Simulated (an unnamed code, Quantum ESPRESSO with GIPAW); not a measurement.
# Working through the 35Cl shielding tensor of AlCl3

A GIPAW calculation (PBEsol, plane-wave PAW, Quantum ESPRESSO with GIPAW in a patched development version; no macroscopic shape term) gives this shielding tensor, in ppm and Cartesian axes, for one Cl site of AlCl3 (atom 1; bound to Al2; site symmetry m):

```
    508.01        0.00       84.72
      0.00      705.36        0.00
     90.56        0.00      563.15
```

The cell is the C2/m form of a database entry, atoms relaxed, static and at 0 K.

**Task.** Find the isotropic shielding, the principal values, span and skew, and the reduced anisotropy and asymmetry.

1. The isotropic value is a third of the trace: (508.01 + 705.36 + 563.15) / 3 = 592.2 ppm.

2. Line positions depend to first order on the symmetric part alone, (σ + σᵀ)/2. The antisymmetric part, at most 2.9 ppm here, drops out. Less the isotropic value, the symmetric part is

```
    -84.16        0.00       87.64
      0.00      113.19        0.00
     87.64        0.00      -29.02
```

3. For this traceless matrix D, let p = tr(D²)/6 = 6016 and q = det(D)/2 = -296440. With φ = arccos(q / p^(3/2)) / 3 = 43.15°, the eigenvalues are 2√p cos(φ + 120°·m): 113.2, 35.3 and -148.5. So σ11 = 443.7, σ22 = 627.5 and σ33 = 705.4 ppm.

4. Span Ω = σ33 − σ11 = 261.7 ppm. Skew κ = 3(σ_iso − σ22)/Ω = -0.40.

5. In the Haeberlen order, zz is the value farthest from σ_iso (443.7), yy the nearest (627.5). The reduced anisotropy is σ_zz − σ_iso = -148.5 ppm and η = (σ_yy − σ_xx)/(σ_zz − σ_iso) = 0.52.

6. From the shielding alone, a static powder pattern of a rigid site is 261.7 ppm wide, with its peak 77.9 ppm from the most shielded edge; the quadrupolar coupling of this nucleus reshapes it and can swamp it.

Wall times in the study that this comes from, which may hold more runs than are used here (PBEsol, AlCl3, 8 atoms, k-mesh 3×3×3, cutoff 55 Ry), all on 4 MPI ranks of Arm Neoverse V1, shared host:

| program | run | wall time |
| --- | --- | --- |
| Quantum ESPRESSO's pw.x | SCF | 37 s |
| Quantum ESPRESSO's gipaw.x | NMR shieldings | 6.1 min |

Each time is that of one step. Some steps read the files of earlier runs, which need not all be listed here.

[Banner, clock, file and message-heading lines were taken out of the pw.x and gipaw.x logs.]

[Logs are printed without paths, hosts, clocks, repeated set-up lines and the standing remarks that a program may print on its own settings, such as how far it seeks lower states.]

[Hosts, paths, dates, database ids (printed as entryN), source tags and the programs' standing remarks are cut or masked in the printed files.]

[This study's Quantum ESPRESSO runs used a patched development version (8.0dev).]
